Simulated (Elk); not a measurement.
## Optical spectrum of GaP, level by level

How far do the settings move the optical read-outs of GaP?

Program: Elk 11.2.3 (patched build). Level of theory: DFT, PBE, all-electron APW+lo, Dirac cores, scalar-relativistic bands, independent-particle optical response without local fields. Results are calculated unless marked as measured.

### Step 1. Set-up

It takes space group F-43m (No. 216, cubic). The conventional cell has a = 5.451 Å, b = 5.451 Å, c = 5.451 Å, α = 90.00°, β = 90.00°, γ = 90.00°. Nearest to Ga lie 4 P at 2.36 Å. P has 4 Ga at 2.36 Å nearest. Farther neighbours are not listed.

### Step 2. Ground state

The self-consistent density comes first; it also tells whether there is a gap, which decides the occupations and the need for a Drude term.

This step: DFT, PBE, all-electron APW+lo, Dirac cores, scalar-relativistic bands, ground state (Elk 11.2.3 (patched build)).

Contents of elk.in:

```
tasks
  0
  120

xctype
  20

nempty
  12

lorbcnd
  .true.

rgkmax
  7.0

swidth
  0.0018375

maxscl
  100

epsengy
  1e-05

sppath
  './'

avec
  0.000000000000 5.149976121136 5.149976121136
  5.149976121136 0.000000000000 5.149976121136
  5.149976121136 5.149976121136 0.000000000000

atoms
  2
  'Ga.in'
  1
  0.000000000000 0.000000000000 0.000000000000   0.000 0.000 0.000
  'P.in'
  1
  0.750000000000 0.750000000000 0.750000000000   0.000 0.000 0.000

ngridk
  11 11 11
```

On the command line:

```bash
> OMP_NUM_THREADS=4 elk
```

Numbers of over 12 decimals in the logs are rounded to 6 here.

The program printed:

```text
┌─────────────────────────┐
│ Elk code version 11.2.3 │
└─────────────────────────┘

All units are atomic (Hartree, Bohr, etc.)

┌─────────────────────────────────────────────────┐
│ Ground-state run starting from atomic densities │
└─────────────────────────────────────────────────┘

Lattice vectors :
   0.000000000       5.149976121       5.149976121
   5.149976121       0.000000000       5.149976121
   5.149976121       5.149976121       0.000000000

Reciprocal lattice vectors :
 -0.6100208195      0.6100208195      0.6100208195
[...]
species : 1 (Ga)
   atom 1                    :    29.56812017     (  0.1275369973E-02)
  species : 2 (P)
   atom 1                    :    13.13877175     (  0.5346255235E-03)
 total in muffin-tins        :    42.70689192
 total calculated charge     :    45.99807482
 total charge                :    46.00000000
 error                       :   0.1925180255E-02

┌──────────────────────────────┐
│ Self-consistent loop stopped │
└──────────────────────────────┘

Warning : core states of species 1 leak from the muffin-tin :   0.1275369973E-02

Warning : core states of species 2 leak from the muffin-tin :   0.5346255235E-03

Wrote STATE.OUT
[key lines of the parts left out:]
total energy                :     -2286.2499305091
```

Elapsed: 14 s, on 4 threads of Intel Xeon Platinum 8488C (Sapphire Rapids), shared host; peak memory 0.13 GiB; 49 s of CPU time.

Numbers from this step:

* total energy: -2286 Ha
* Fermi energy: 5.705 eV
* DOS at the Fermi level: 4.29e-8 states/eV/cell
* gap on the k-mesh: 1.612 eV
* direct gap on the mesh: 1.822 eV

There is a gap, 1.61 eV on this mesh (points off the mesh can give less), so no carriers' term is needed.

### Step 3. Independent particles

With the density converged, the vertical transitions are summed over the zone.

This step: DFT, PBE, all-electron APW+lo, Dirac cores, scalar-relativistic bands, independent-particle optical response without local fields (Elk 11.2.3 (patched build)).

elk.in: that of step 2 with these lines changed.

```diff
@@ -1,4 +1,6 @@
 tasks
-  0
-  120
+  121
+
+optcomp
+  1 1
 
@@ -17,9 +19,7 @@
 swidth
-  0.0018375
+  0.0055124
 
-maxscl
-  100
-
-epsengy
-  1e-05
+wplot
+  400 100 0
+  0.0 0.51449
```

On the command line:

```bash
> OMP_NUM_THREADS=4 elk
```

The program printed:

```text
┌─────────────────────────────────┐
│ Elk code version 11.2.3 started │
└─────────────────────────────────┘

Info(readinput): the functional depends on the density's gradient
 muffin-tin radial points multiplied by    2.00000
 (not where nrmtscf is given)

┌────────────────────┐
│ Current task : 121 │
└────────────────────┘
Info(checkmt): changed muffin-tin radius of species 1 (Ga) from   2.4000 to   2.3009
Info(checkmt): changed muffin-tin radius of species 2 (P) from   2.2000 to   2.1091

Info(dielectric):
 dielectric tensor written to EPSILON_ij.OUT
 optical conductivity written to SIGMA_ij.OUT
 for components
  i = 1, j = 1

┌──────────────────┐
│ Elk code stopped │
└──────────────────┘
```

Run time: 1.4 s. Hardware: 4 threads; peak memory 0.04 GiB; 5.4 s of CPU time.

This step gave:

```
electronic dielectric constant ε∞, mean over x, y and z (by symmetry where fewer were run) : 10.90
main peak of Im epsilon, first axis                                                        : 4.424 eV
```

The Im ε, E ∥ x has structure finer than the step of the table below, so its rows give means over 0.5 eV, whole bins alone (the curve runs from 0 to 14.0 eV). Peaks (eV: height): 4.41: 30.8, 5.25: 19.8.

Values under the direct gap are tails of Lorentzian lines. Table of Im ε, E ∥ x by photon energy; means over each step:

photon energy (eV), Im ε, E ∥ x and a bar:
```
      0.5        0.1 
      1.0        0.2 
      1.5        0.6 #
      2.0        1.4 ##
      2.5        5.1 ######
      3.0        9.6 ############
      3.5       11.8 ###############
      4.0       17.2 ######################
      4.5       23.6 ##############################
      5.0       15.1 ###################
      5.5       14.6 ###################
      6.0        8.5 ###########
      6.5        6.3 ########
      7.0        5.2 #######
      7.5        3.8 #####
      8.0        2.9 ####
      8.5        2.4 ###
      9.0        1.9 ##
      9.5        2.0 ##
     10.0        1.3 ##
     10.5        1.2 #
     11.0        1.0 #
     11.5        0.8 #
     12.0        0.7 #
     12.5        0.5 #
     13.0        0.5 #
     13.5        0.4
```

### Step 4. RPA with local fields with scissors of 1.5 eV

The induced potential is part of this response.

This step: DFT, PBE, all-electron APW+lo, Dirac cores, scalar-relativistic bands, RPA, optical limit (Elk 11.2.3 (patched build)).

elk.in: that of step 3 with these lines changed.

```diff
@@ -1,3 +1,9 @@
 tasks
-  121
+  320
+
+fxctype
+  1
+
+gmaxrf
+  2.0
 
@@ -25,2 +31,5 @@
 
+scissor
+  0.055124
+
 sppath
```

On the command line:

```bash
> OMP_NUM_THREADS=4 elk
```

The program printed:

```text
┌─────────────────────────────────┐
│ Elk code version 11.2.3 started │
└─────────────────────────────────┘

Info(readinput): the functional depends on the density's gradient
 muffin-tin radial points multiplied by    2.00000
 (not where nrmtscf is given)

┌────────────────────┐
│ Current task : 320 │
└────────────────────┘
Info(checkmt): changed muffin-tin radius of species 1 (Ga) from   2.4000 to   2.3009
Info(checkmt): changed muffin-tin radius of species 2 (P) from   2.2000 to   2.1091

Info(tddftlr):
 Dielectric tensor written to EPSILON_TDDFT_ij.OUT
 Inverse written to EPSINV_TDDFT_ij.OUT
 Macroscopic part written to EPSM_TDDFT_ij.OUT
 for components
  i = 1, j = 1

 Faraday angle parameters Δδ and Δβ written to FARADAY.OUT
 MOKE Kerr angle written to KERR_TDDFT.OUT
 Magnetic linear dichroism (MLD) spectrum written to MLD.OUT

 Note that the q-vector is zero and therefore the head of the
 tensor is a 3 × 3 matrix and the wings are 3 × ngrf matrices

┌──────────────────┐
│ Elk code stopped │
└──────────────────┘
```

Wall time 98 s (4 threads); peak memory 0.06 GiB.

Read-outs, printed or worked out from the files:

* electronic dielectric constant ε∞, mean over x, y and z (by symmetry where fewer were run): 7.737
* main peak of Im epsilon, first axis: 5.953 eV

The runs together. Table of Im ε by photon energy; read off at these points:

```tsv
photon energy (eV)	base run	RPA with local fields with scissors of 1.5 eV
0.000	0	-
0.250	0.0477	0.0152
0.500	0.0989	0.0309
0.750	0.158	0.0475
1.000	0.234	0.0656
1.250	0.344	0.0858
1.500	0.552	0.109
1.750	1.24	0.137
2.000	1.28	0.172
2.250	2.02	0.216
2.500	5.03	0.279
2.750	10.2	0.376
2.835	11.6	0.425
3.000	8.30	0.573
3.250	10.1	1.26
3.500	11.3	1.27
3.750	14.5	1.96
4.000	15.2	4.88
4.250	25.2	9.71
4.410	30.8	9.82
4.500	27.7	8.04
4.750	12.8	9.46
5.000	14.4	10.3
5.250	19.8	12.9
5.500	14.0	12.6
5.750	11.4	20.2
5.950	8.90	27.0
6.000	7.87	25.7
6.250	6.27	11.4
6.500	6.39	11.7
6.750	5.91	17.0
6.790	5.80	17.3
7.000	5.01	13.5
7.250	4.90	10.1
7.500	3.53	7.93
7.750	3.06	5.72
8.000	2.82	5.64
8.250	3.04	5.56
8.500	2.29	4.92
8.750	2.31	5.11
9.000	1.80	3.65
9.250	1.90	3.24
9.500	2.07	2.71
9.750	1.65	2.98
10.000	1.36	2.30
10.250	1.15	2.27
10.500	1.30	1.87
10.750	1.15	1.81
11.000	0.972	2.11
11.250	0.691	2.01
11.500	0.778	1.65
11.750	0.782	1.30
12.000	0.696	1.39
12.250	0.624	1.37
12.500	0.504	1.34
12.750	0.481	0.914
13.000	0.527	0.858
13.250	0.455	0.962
13.500	0.367	0.852
13.750	0.392	0.842
```

ε∞ goes from 10.9 to 7.74 and the main peak goes from 4.42 to 5.95 eV, at 7.2 times the base run's time with the bands' step included (this step alone took 98 s, against 1.4 s). Kernel and scissors change together here, so their effects are mixed.

### Step 5. RPA with local fields with scissors of 2 eV

Local fields let the induced charge screen the field inside the cell, which as a rule lowers ε, most along directions where the density is uneven.

elk.in: that of step 4 with these lines changed.

```diff
@@ -32,3 +32,3 @@
 scissor
-  0.055124
+  0.073499
```

On the command line:

```bash
> OMP_NUM_THREADS=4 elk
```

The program printed:

```text
┌─────────────────────────────────┐
│ Elk code version 11.2.3 started │
└─────────────────────────────────┘

Info(readinput): the functional depends on the density's gradient
 muffin-tin radial points multiplied by    2.00000
 (not where nrmtscf is given)

┌────────────────────┐
│ Current task : 320 │
└────────────────────┘
Info(checkmt): changed muffin-tin radius of species 1 (Ga) from   2.4000 to   2.3009
Info(checkmt): changed muffin-tin radius of species 2 (P) from   2.2000 to   2.1091

Info(tddftlr):
 Dielectric tensor written to EPSILON_TDDFT_ij.OUT
 Inverse written to EPSINV_TDDFT_ij.OUT
 Macroscopic part written to EPSM_TDDFT_ij.OUT
 for components
  i = 1, j = 1

 Faraday angle parameters Δδ and Δβ written to FARADAY.OUT
 MOKE Kerr angle written to KERR_TDDFT.OUT
 Magnetic linear dichroism (MLD) spectrum written to MLD.OUT

 Note that the q-vector is zero and therefore the head of the
 tensor is a 3 × 3 matrix and the wings are 3 × ngrf matrices

┌──────────────────┐
│ Elk code stopped │
└──────────────────┘
```

Run time: 95 s. Hardware: 4 threads; peak memory 0.07 GiB.

Numbers from this step:

| Quantity | Value |
| --- | --- |
| electronic dielectric constant ε∞, mean over x, y and z (by symmetry where fewer were run) | 7.231 |
| main peak of Im epsilon, first axis | 6.454 eV |

The runs together. Im ε against photon energy; read off at these points:

```tsv
photon energy (eV)	base run	RPA with local fields with scissors of 2 eV
0.00	0	-
0.50	0.0989	0.0236
1.00	0.234	0.0494
1.50	0.552	0.0803
2.00	1.28	0.121
2.50	5.03	0.182
2.84	11.5	0.245
3.00	8.30	0.287
3.50	11.3	0.580
4.00	15.2	1.28
4.41	30.8	3.76
4.50	27.7	4.88
5.00	14.4	8.03
5.25	19.8	9.48
5.50	14.0	10.3
6.00	7.87	12.7
6.44	6.46	26.9
6.50	6.39	25.8
7.00	5.01	11.7
7.28	4.74	17.3
7.50	3.53	13.5
8.00	2.82	7.95
8.50	2.29	5.66
9.00	1.80	4.94
9.50	2.07	3.68
10.00	1.36	2.72
10.50	1.30	2.31
11.00	0.972	1.88
11.50	0.778	2.13
12.00	0.696	1.66
12.50	0.504	1.40
13.00	0.527	1.35
13.50	0.367	0.864
```

ε∞ goes from 10.9 to 7.23 and the main peak goes from 4.42 to 6.45 eV, at 7.1 times the base run's time with the bands' step included (this step alone took 95 s, against 1.4 s). Kernel and scissors change together here, so their effects are mixed.

### Step 6. RPA with local fields with scissors of 3 eV

elk.in: that of step 5 with these lines changed.

```diff
@@ -32,3 +32,3 @@
 scissor
-  0.073499
+  0.110248
```

On the command line:

```bash
> OMP_NUM_THREADS=4 elk
```

The program printed:

```text
┌─────────────────────────────────┐
│ Elk code version 11.2.3 started │
└─────────────────────────────────┘

Info(readinput): the functional depends on the density's gradient
 muffin-tin radial points multiplied by    2.00000
 (not where nrmtscf is given)

┌────────────────────┐
│ Current task : 320 │
└────────────────────┘
Info(checkmt): changed muffin-tin radius of species 1 (Ga) from   2.4000 to   2.3009
Info(checkmt): changed muffin-tin radius of species 2 (P) from   2.2000 to   2.1091

Info(tddftlr):
 Dielectric tensor written to EPSILON_TDDFT_ij.OUT
 Inverse written to EPSINV_TDDFT_ij.OUT
 Macroscopic part written to EPSM_TDDFT_ij.OUT
 for components
  i = 1, j = 1

 Faraday angle parameters Δδ and Δβ written to FARADAY.OUT
 MOKE Kerr angle written to KERR_TDDFT.OUT
 Magnetic linear dichroism (MLD) spectrum written to MLD.OUT

 Note that the q-vector is zero and therefore the head of the
 tensor is a 3 × 3 matrix and the wings are 3 × ngrf matrices

┌──────────────────┐
│ Elk code stopped │
└──────────────────┘
```

It took 1.9 min on 4 threads; peak memory 0.07 GiB; 7.2 min of CPU time.

Numbers from this step:

```
electronic dielectric constant ε∞, mean over x, y and z (by symmetry where fewer were run) : 6.43
main peak of Im epsilon, first axis                                                        : 7.453 eV
```

The runs together. Table of Im ε by photon energy; read off at these points:

```tsv
photon energy (eV)	base run	RPA with local fields with scissors of 3 eV
0.00	0	-
0.50	0.0989	0.0147
1.00	0.234	0.0304
1.50	0.552	0.0482
2.00	1.28	0.0697
2.50	5.03	0.0974
2.84	11.5	0.122
3.00	8.30	0.136
3.50	11.3	0.194
4.00	15.2	0.298
4.41	30.8	0.497
4.50	27.7	0.590
5.00	14.4	1.29
5.25	19.8	1.97
5.50	14.0	4.90
6.00	7.87	8.06
6.50	6.39	10.3
7.00	5.01	12.6
7.50	3.53	25.9
8.00	2.82	11.8
8.29	2.91	17.4
8.50	2.29	13.6
9.00	1.80	7.99
9.50	2.07	5.69
10.00	1.36	4.97
10.50	1.30	3.70
11.00	0.972	2.74
11.50	0.778	2.34
12.00	0.696	1.90
12.50	0.504	2.15
13.00	0.527	1.69
13.50	0.367	1.41
```

ε∞ goes from 10.9 to 6.43 and the main peak goes from 4.42 to 7.45 eV, at 8.4 times the base run's time with the bands' step included (this step alone took 1.9 min, against 1.4 s). Kernel and scissors change together here, so their effects are mixed.

### Step 7. The ladder

Times include the step that made the bands; memory is that of the last step alone.

Times are for 4 threads of Intel Xeon Platinum 8488C (Sapphire Rapids), shared host. The runs compared:

```tsv
no.	run	electronic dielectric constant ε∞, mean over x, y and z (by symmetry where fewer were run)	main peak of Im epsilon, first axis (eV)	time	memory (GiB)
1	independent particles	10.90	4.424	16 s	0.04
2	RPA with local fields with scissors of 1.5 eV	7.737	5.953	1.9 min	0.06
3	RPA with local fields with scissors of 2 eV	7.231	6.454	1.8 min	0.07
4	RPA with local fields with scissors of 3 eV	6.43	7.453	2.2 min	0.07
```

### Step 8. What came out

```
electronic dielectric constant ε∞, mean over x, y and z (by symmetry where fewer were run) (independent particles) : 10.9
main peak of Im epsilon, first axis                                                                                : 4.42 eV
```

**Reading.** ε∞ moves most in “RPA with local fields with scissors of 3 eV” (-41 %), “RPA with local fields with scissors of 2 eV” (-34 %) and “RPA with local fields with scissors of 1.5 eV” (-29 %). On the mesh the gap is 1.61 eV and the least direct gap 1.82 eV, so on this mesh the band edges lie at different points. Across the runs of step 7 the electronic dielectric constant ε∞, mean over x, y and z (by symmetry where fewer were run) runs from 6.43 (RPA with local fields with scissors of 3 eV) to 10.9 (independent particles), while the wall time spans a factor of 8.4. In the base spectrum excitons and phonon-assisted transitions are missing, and so are local fields; PBE gaps are as a rule too small, which pulls the onset down and ε∞ up. The sum runs over mesh points, so small or evenly spaced maxima can still be ripples of the mesh.

[Machine, clock and banner lines and Python warnings are left out of the logs.]

[Logs are printed without paths, hosts, clocks, repeated set-up lines and the standing remarks that a program may print on its own settings, such as how far it seeks lower states.]

[Hosts, paths, dates, database ids (printed as entryN), source tags and the programs' standing remarks are cut or masked in the printed files.]
